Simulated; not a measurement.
# Charge state −2 of Mg_Si in SiC (F-43m), part 2 of 2

Aim: the structure, spin and electronic states of Mg_Si in SiC (F-43m) with charge −2. The model is a cell of 54 host atoms with 1 Si taken out and 1 Mg put in.

Plane-wave PAW DFT, r2SCAN; relaxation and single points of a defect supercell at fixed charge in a uniform background.

So far: The starting structure; Geometry, r2SCAN.

**3. Single point**

Level of this step: plane-wave PAW DFT, r2SCAN; single point of a charged defect supercell on the structure relaxed with r2SCAN; PAW set soft_1.

This run also reports how far each state near the gap is spread.

Input file qm2.point/input.yaml:

```yaml
crystal:
  checkpoint: "../qm2.relax.run"
  host: checkpoint
total_charge: -2
basis:
  ecutwfc: 500
  xc_grid: 2
hamiltonian:
  xc: r2scan
  pseudopotentials: { kind: paw, paw: { folder: soft_1 } }
kpoints:
  mp_grid: { grid: [2, 2, 2], shift: [0.5, 0.5, 0.5] }
scf:
  occupations: { method: fixed }
  max_iter: 80
output:
  forces: true
  eigenvalues: true
  charged_corrections:
    epsilon: 7.06
    static_epsilon: 10.43
    defect_position: [0.333333, 0.666667, 0.666667]
  eigenstates: { localisation: true }
  populations: true
  band_densities: [{ bands: [v1, v1] }, { bands: [c1, c1] }]
  write_density: true
  write_potential: true
  volumetric_format: npy
checkpoint:
  read: "../qm2.relax.run"
  write: "../qm2.point.run"
  compress: false
  write_wavefunctions: false
  write_every: 100000
```

Command:

```bash
$ dft run input.yaml --threads 4 --pin off --max-ram 7536MiB --backend cpu --events-out ev --progress --plain --runs-dir out
```

Numbers of over 12 decimals in the logs are rounded to 6 here.

What it wrote:

```text
[...]
Warning: the atoms were moved onto the symmetric positions of the space group found under crystal.symmetry.tolerance 1.0e-5 (fractional; [...]
Warning: at least one further symmetry operation maps every atom of the structure, as the run holds it, onto an atom to within 3.18e-5 (fractional), and is not used: no operation is sought that the atoms, as the run holds them, miss by more than 2.00e-5, [...]
Warning: checkpoint.read: the run can stay near the saved state's solution: 37 site(s) moved relative to the saved geometry (max |Δs| = 5.085e-6 fractional); [...]
crystal.checkpoint: the structure is that of <dir>, a `relax` run, at its step 5: its result, under r2scan at a charge of -2 e; 54 atoms read, 0 with a starting moment; crystal.structure_sha256 for this input is
[...]
Crystal: 54 atoms, lattice volume = 558.142 Å³
Basis set: ecut = 500 eV, 14163 PW (Γ), exchange–correlation on 144×144×144 points (8 copies of the dense FFT grid, shifted against one another)
Bands: 166, of which v1, the nominal top of the filled ones, is band 112 counted from 1 (111 counted from 0)
Symmetry: 2 space group operations
[...]
k-points: 3 of 8 (time reversal used)
[...]
SCF iter   1: F=—  HF=-25329.026124 eV  |F-HF|=—  |Δ(HF+E_count)|=         —  Δρ=1.15e-6  dr2=6.62e-9  dr2_τ=4.50e-8  ethr=7.13e-8  ⟨swp⟩=4.0  Hψ=3259  notcnv=0  defer=156
eigensolver tolerance schedule: the retry pair's looser diagonalisation over-reported the residual by 24116.93 of it (diagonalisation noise at 1.24 of the residual, at the tolerance the schedule requests for it); [...]
[...]
SCF iter   2: F=—  HF=-25329.025898 eV  |F-HF|=—  |Δ(HF+E_count)|=   2.27e-4  Δρ=7.59e-7  dr2=2.90e-9  dr2_τ=3.47e-10  ethr=2.95e-12  ⟨swp⟩=25.0  Hψ=5529  notcnv=0
SCF iter   3: F=-25329.025898 eV  HF=-25329.025898 eV  |F-HF|=1.82e-11  |Δ(HF+E_count)|=  2.29e-10  Δρ=4.67e-7  dr2=1.05e-9  dr2_τ=2.36e-11  ethr=1.30e-12  ⟨swp⟩=5.0  Hψ=2416  notcnv=0
SCF 1 converged in 3 iterations: F = -25329.025898 eV  dr2 = 1.05e-9
[...]
SCF converged after 3 iterations
Free energy (F): -25329.025898 eV
[...]
Internal energy: -25329.025898 eV  (E = F + TS)
E sigma→0 (E₀):  -25329.025898 eV
Fermi energy:    9.950560 eV
[...]
--- Forces (eV/Å), atoms counted from 1 ---
  atom   1  Si    -0.00002398    -0.00013162     0.00020682
  atom   2  C      0.00023026    -0.00025573    -0.00022564
  [... 2 atoms left out ...]
  atom   5  Si     0.00011101    -0.00034405     0.00004953
  [... 7 atoms left out ...]
  atom  13  Si     0.00040866     0.00020714    -0.00016114
  [... 4 atoms left out ...]
  atom  18  C     -0.00071768    -0.00061249    -0.00064833
  [... 2 atoms left out ...]
  atom  21  Si     0.00004953    -0.00034405     0.00011101
  [... 1 atom left out ...]
  atom  23  Si     0.00059578     0.00061647     0.00059578
  [... 6 atoms left out ...]
  atom  30  C     -0.00039822    -0.00074657    -0.00039822
  atom  31  Si     0.00044759     0.00053758     0.00034584
  [... 2 atoms left out ...]
  atom  34  C     -0.00064833    -0.00061249    -0.00071768
  atom  35  Mg     0.00131952     0.00110701     0.00131952
  atom  36  C     -0.00067419    -0.00110864    -0.00067419
  [... 18 atoms left out ...]
  max |Σ_I F_I| component: 1.91e-3 eV/Å
--- Charged-cell corrections in eV (Makov–Payne, q = -2.000 e, ε = 7.060 of the electrons, 10.430 with the ions) ---
[...]
E_corr1          = +1.430985  (monopole, q²α_M/2εL)
  F Makov-Payne    = n/a  (the rows are of the electrons' constant alone; dft place-levels tells what screens the charge)
[...]
--- Band table (eV) ---
[...]
[... further k-points left out ...]
--- Löwdin populations: 54 sites ---
  site symbol       q [e]
     0     Si      2.9763
     1      C      4.9870
  [... 2 atoms left out ...]
     4     Si      2.9751
  [... 7 atoms left out ...]
    12     Si      2.9751
  [... 4 atoms left out ...]
    17      C      5.2593
  [... 2 atoms left out ...]
    20     Si      2.9751
  [... 1 atom left out ...]
    22     Si      2.9748
  [... 6 atoms left out ...]
    29      C      5.2593
    30     Si      2.9748
  [... 2 atoms left out ...]
    33      C      5.2593
    34     Mg      8.4282
    35      C      5.2587
  [... 18 atoms left out ...]
  spilling = 0.010447 (of n_electrons = 224.000000)
--- Band densities, each state counted as filled ---
  window                                       electrons  max residual (eV)  cut levels
  bands: [v1, v1]                               2.000000             3.5e-9           1
  bands: [c1, c1]                               2.000000             1.3e-4           1
```

The job ended after 32 s (4 threads of Arm Neoverse V1, shared host; peak memory 2 GiB).

Reading the cycles: dr2 is the Hartree energy of the density residual (eV), the measure of convergence; HF is the Harris–Foulkes estimate of the energy, which meets the free energy F at convergence.

States next to the filling edge at the first k-point, on the run's own zero (eigenstates.tsv). The participation number counts the atoms that a state is spread over, of 54; bands count from 0.

| spin | band | energy (eV) | occupation | participation | largest share on | share |
| --- | --- | --- | --- | --- | --- | --- |
| both | 106 | 8.600 | 2.00 | 33.7 | C16 | 0.05 |
| both | 107 | 9.008 | 2.00 | 35.1 | C10 | 0.05 |
| both | 108 | 9.008 | 2.00 | 35.1 | C14 | 0.05 |
| both | 109 | 9.528 | 2.00 | 5.9 | C36 | 0.38 |
| both | 110 | 9.950 | 2.00 | 7.3 | C30 | 0.32 |
| both | 111 | 9.951 | 2.00 | 7.3 | C18 | 0.24 |
| both | 112 | 12.184 | 0.00 | 48.5 | Si3 | 0.03 |
| both | 113 | 12.184 | 0.00 | 48.5 | Si7 | 0.03 |
| both | 114 | 12.199 | 0.00 | 48.3 | Si19 | 0.03 |
| both | 115 | 12.942 | 0.00 | 46.6 | Si49 | 0.04 |
| both | 116 | 12.942 | 0.00 | 46.6 | Si19 | 0.03 |

Under r2SCAN at the first k-point of a 2×2×2 shifted mesh, the highest filled state is spread over 7 of 54 atoms, and the lowest empty one, 2.23 eV above it, is spread over 49 of 54 atoms.

Löwdin populations of the atoms near the centre, and their excess over far atoms of the same element, which can also hold differences between inequivalent host sites (the log counts sites from 0):

| atom | distance from the centre (Å) | electrons | excess |
| --- | --- | --- | --- |
| Mg35 | 0.01 | 8.428 | - |
| C18 | 2.04 | 5.259 | 0.265 |
| C36 | 2.04 | 5.259 | 0.264 |
| C34 | 2.05 | 5.259 | 0.265 |
| C30 | 2.06 | 5.259 | 0.265 |
| Si5 | 3.06 | 2.975 | -0.001 |
| Si23 | 3.06 | 2.975 | -0.001 |
| Si21 | 3.06 | 2.975 | -0.001 |

Smooth density of the highest filled band in the ac plane at fractional y = 0.667, through the centre, with atoms of Si and Mg within 0.45 Å of it.

Ten steps, logarithmic in the rise over the least value, from '0' (0.00 × 1e-2 Å⁻³) to '9' (9.32 × 1e-2 Å⁻³), each cell a mean:
```
21100000011222100001223222
43322101122211000111110134
64444311133321001222100245
65576531123432112233321145
54798752112343212333453135
42799864200234322332465324
21689874640023331221256532
12468864674012221000034541
11345654545211110000012331
11123333555542100000000110
12100124678764210000000000
12210024689986420001100000
12221013579997531011110000
00122202457886432011211000
00012221222345432111111000
00001111112456653111010000
00000000122455553222000000
00000001343234432455310000
01000001355411112466521000
01100001346541002467532100
01210000125553112356554310
01221100001343211233566541
11111100012233210101467652
11000000012333210001355542
```
Columns run along a (9.2 Å), rows up along c (9.2 Å). Atoms in or near the plane, at fractional coordinates: Si at (0.00, 0.00), Si at (0.00, 0.33), Si at (0.00, 0.67), Si at (0.34, 0.00), Si at (0.34, 0.33), Mg at (0.33, 0.67), Si at (0.67, 0.00), Si at (0.66, 0.33), Si at (0.66, 0.67).

Smooth density of the lowest empty band in the ac plane at fractional y = 0.667, through the centre, with atoms of Si and Mg within 0.45 Å of it.

Ten steps, logarithmic in the rise over the least value, from '_' (0.26 × 1e-3 Å⁻³) to '@' (8.40 × 1e-3 Å⁻³), each cell a mean:
```
++##@@@@%%%%@@@@%%**##%%%%@@@@@@@@##**%%@@@@@@@@@@%%
####@@@@@@@@@@@@@@%%**%%@@@@@@@@@@%%**%%@@@@@@@@@@@@
####%%@@@@%%%%@@@@%%####%%@@@@@@@@%%##**%%@@@@@@@@%%
##**####%%%%%%%%%%%%##**##%%@@@@@@%%##**##%%@@@@@@%%
##********########****++++##%%%%@@%%########%%%%%%%%
##******++++++++++====++++**##%%%%%%##******####%%%%
**######**++----__--::++**######****++++************
++##%%%%##**++==--==::++**%%%%@@##++++**##########**
**##@@@@%%##**++::==__++##%%@@@@@@##++##%%%%%%@@@@%%
##**%%@@@@%%####++==--++##%%@@@@@@%%**##%%%%@@@@@@@@
%%**##%%%%%%%%%%##++--++##%%%%@@@@%%##**##%%@@@@@@@@
%%****##%%%%%%%%%%##++++##%%%%@@%%%%##**##%%%%@@@@@@
%%########%%@@@@%%%%##****%%%%@@@@%%########%%@@@@@@
%%##########%%@@@@%%##****##%%@@@@%%######**##%%@@@@
##**######****##%%####******########****####****####
++**%%%%%%%%%%##**++**##########**++++######%%%%##**
**##@@@@@@@@@@@@%%++**%%%%%%%%%%%%**++##%%%%%%@@@@%%
%%**%%@@@@@@@@@@@@##**%%%%@@@@@@@@%%**##%%%%@@@@@@@@
%%**##%%@@@@@@@@%%##**##%%@@@@@@@@%%##++##%%%%@@@@@@
%%****##%%%%@@%%%%##**##%%@@@@@@@@%%##****##%%%%%%%%
####**####%%%%%%%%******##%%@@@@@@%%##******##%%%%%%
########****##%%##******######@@@@%%##********##%%%%
****######********++++**##******####++**####********
++**##%%%%%%%%##++++**##%%%%%%%%**++++##%%%%%%%%##++
```
Columns run along a (9.2 Å), rows up along c (9.2 Å). Atoms in or near the plane, at fractional coordinates: Si at (0.00, 0.00), Si at (0.00, 0.33), Si at (0.00, 0.67), Si at (0.34, 0.00), Si at (0.34, 0.33), Mg at (0.33, 0.67), Si at (0.67, 0.00), Si at (0.66, 0.33), Si at (0.66, 0.67).

Electrostatic potential energy in the ac plane at fractional y = 0.667, through the centre, with atoms of Si and Mg within 0.45 Å of it. With pseudopotentials it is smooth inside the atoms' cores, unlike the true potential.

Ten even steps from '0' (-27 eV) to '9' (11 eV), each cell a mean:
```
41279972240389961320699841
10279997310489996201689984
76789999876789999866899999
98899999998899999988899999
87689999998678888886589888
57779975589878742477568633
13789950027998711126778501
61489960002899822623899614
31279983000699961320699841
21379998512699996212699985
76789999987899999867899999
98889999999999999988899999
98568988899889988986589888
67657863468678743577568633
14778840115778710137778501
61489851551689722623899614
41279973240489961321699841
10379997311489995212699984
76789999876789999866899999
98889999998899999988899999
98568988897579988986589888
68657863477558743577568744
14778830015778710126778500
61589841541699822622899614
```
Columns run along a (9.2 Å; values clipped at the 3rd and 97th percentile), rows up along c (9.2 Å). Atoms in or near the plane, at fractional coordinates: Si at (0.00, 0.00), Si at (0.00, 0.33), Si at (0.00, 0.67), Si at (0.34, 0.00), Si at (0.34, 0.33), Mg at (0.33, 0.67), Si at (0.67, 0.00), Si at (0.66, 0.33), Si at (0.66, 0.67).

From the caveats of place-levels on the r2SCAN run of this state at a 2×2×2 shifted mesh, each cut to its opening words:

- charge −2: how wide its charge is, is not read beside other atoms or cores, and a band state would take no correction
- charge −2: its alignment with the host at atomic sites is doubtful: the mean over the far sites moves by +0.3175 eV from their farther parts to their nearer, more than [...]

**4. Results**

```
charge                                                                 : −2
total moment                                                           : none, the run has no spin polarisation
energy gained in the first finished relaxation of this state as set up : 3.39 eV, from the randomly displaced start
largest displacement from the ideal sites                              : 0.16 Å
neighbours of Mg35                                                     : C 2.05, C 2.05, C 2.05, C 2.05, Si 3.07, Si 3.07, Si 3.07, Si 3.07, Si 3.07, Si 3.07, Si 3.07, Si 3.07, Si 3.07, Si 3.07 Å
correction by place-levels, image charge and alignment (r2SCAN)        : 0.92 eV
move of Mg35 off its site                                              : 0.00 Å
highest filled state at the first k-point                              : spread over 7 of 54 atoms
lowest empty state at the first k-point                                : 2.23 eV above it, spread over 49 of 54 atoms
```

At charge −2 the cell relaxes by 3.39 eV from its start (a figure that depends in part on that start) in its first finished relaxation; after the last one (r2SCAN) atoms stand up to 0.16 Å from the ideal sites; at the first k-point the highest filled state is spread over 7 of 54 atoms and the lowest empty one lies 2.23 eV above it. place-levels (r2SCAN) holds charge −2 at 0 μB, and puts (−1/−2) at 1.21 eV above the valence top, with a gap of 1.71 eV. The energy fell by 3.395 eV from the randomly displaced start; against the sites as typed, C30 ends farthest off, by 0.16 Å, once the mean shift is taken out. What this leaves open: r2SCAN makes the gap too small and tends to spread out bound carriers.

[Logs are printed without paths, hosts, clocks, repeated set-up lines and the standing remarks that a program may print on its own settings, such as how far it seeks lower states.]

[Hosts, paths, dates, database ids (printed as entryN), source tags and the programs' standing remarks are cut or masked in the printed files.]

[A defect's name tells the site on which it was built; relaxed atoms can leave that site.]

[For some hosts the program warned that the k-mesh of the response run may be too coarse for force constants and the static dielectric constant; such warnings are not shown here.]
